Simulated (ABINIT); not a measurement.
A series of runs on SnS2 (Berndtite-2T).

The database entry behind the starting cell differs from later determinations by our own check (c about 0.5 % short), so it need not match the best structure at ambient conditions.

```
Sn S
1.0
     3.63900    0.00000    0.00000
    -1.81950    3.15147    0.00000
     0.00000    0.00000    5.86800
Sn S
1 2
Cartesian
  0.0000 0.0000 0.0000
  0.0000 2.1010 1.4670
  1.8195 1.0505 4.4010
```

The cell and positions come from the Crystallography Open Database and are kept as given unless a step says otherwise.

G0W0 on LDA (3×3×2 mesh, Godby-Needs plasmon pole), bands and screening cutoff raised together. Program: ABINIT 10.8.3.

```
                             run  1000 / bands  G0W0 gap (eV)
811 bands, screening to 375.5 eV         1.233          2.860
563 bands, screening to 292.8 eV         1.776          2.857
386 bands, screening to 225.3 eV         2.591          2.858
  256 bands, screening to 169 eV         3.906          2.855
 116 bands, screening to 93.9 eV         8.621          2.816
```

Question: Fit the values against 1000 / bands by a straight line and predict the withheld run, 174 bands, screening to 127.6 eV (1000 / bands = 5.747). How good is the prediction?

Least squares: the means are x = 3.625 and y = 2.849 eV; Σ(x − x̄)(y − ȳ) = -0.2136 and Σ(x − x̄)² = 35.25, so the slope is -0.00606.

G0W0: 2.871 −0.00606 x eV, with an r.m.s. residual of 0.004 eV. It predicts 2.836 eV; the run gave 2.847 eV, a miss of +0.011 eV, 25 % of the range of the series. The form is too simple for this series: the cheapest rung is not yet where the law holds.

The intercept estimates the gap at the basis limit on this mesh.

Limits: not at the basis limit; no spin-orbit coupling; coarse k mesh.

Wall times in the study that this comes from, which may hold more runs than are used here (ABINIT, LDA, SnS2, 3 atoms, cutoff 38 Ha), all on 8 MPI ranks of Arm Neoverse V2, shared host:

| run | k-mesh | bands | screening cutoff | frequencies | wall time |
| --- | --- | --- | --- | --- | --- |
| SCF | 6×6×4 | – | – | – | 12 s |
| states at fixed density | 3×3×2 | 819 | – | – | 88 s |
| screening | 3×3×2 | 116 | 3.5 Ha | plasmon pole | 9.4 s |
| G0W0 self-energy | 3×3×2 | 116 | 3.5 Ha | plasmon pole | 3.2 s |
| screening | 3×3×2 | 174 | 4.7 Ha | plasmon pole | 15 s |
| G0W0 self-energy | 3×3×2 | 174 | 4.7 Ha | plasmon pole | 5.2 s |
| screening | 3×3×2 | 256 | 6.2 Ha | plasmon pole | 25 s |
| G0W0 self-energy | 3×3×2 | 256 | 6.2 Ha | plasmon pole | 9.5 s |
| screening | 3×3×2 | 386 | 8.3 Ha | plasmon pole | 58 s |
| G0W0 self-energy | 3×3×2 | 386 | 8.3 Ha | plasmon pole | 31 s |
| screening | 3×3×2 | 563 | 10.8 Ha | plasmon pole | 2.2 min |
| G0W0 self-energy | 3×3×2 | 563 | 10.8 Ha | plasmon pole | 86 s |
| screening | 3×3×2 | 811 | 13.8 Ha | plasmon pole | 5.8 min |
| G0W0 self-energy | 3×3×2 | 811 | 13.8 Ha | plasmon pole | 4.2 min |

Each time is that of one step. Some steps read the files of earlier runs, which need not all be listed here.

[Paths, hosts, dates, memory and timing lines, banners, echoed tables and standing remarks are left out of the program output.]

[Logs are printed without paths, hosts, clocks, repeated set-up lines and the standing remarks that a program may print on its own settings, such as how far it seeks lower states.]

[Runs of the session that timed out or met a known fault of the program may be left out.]

[Hosts, paths, dates, database ids (printed as entryN), source tags and the programs' standing remarks are cut or masked in the printed files.]

[G0W0 gaps are taken among the corrected bands and points alone; a level outside them can change the order at an edge.]

[Where the unnamed code stands beside ABINIT at settings called matched, ABINIT's density can come from a denser mesh and the files from another edition; pairs whose starting gaps differed by over 0.03 eV were left out, so agreement reads better than it is.]
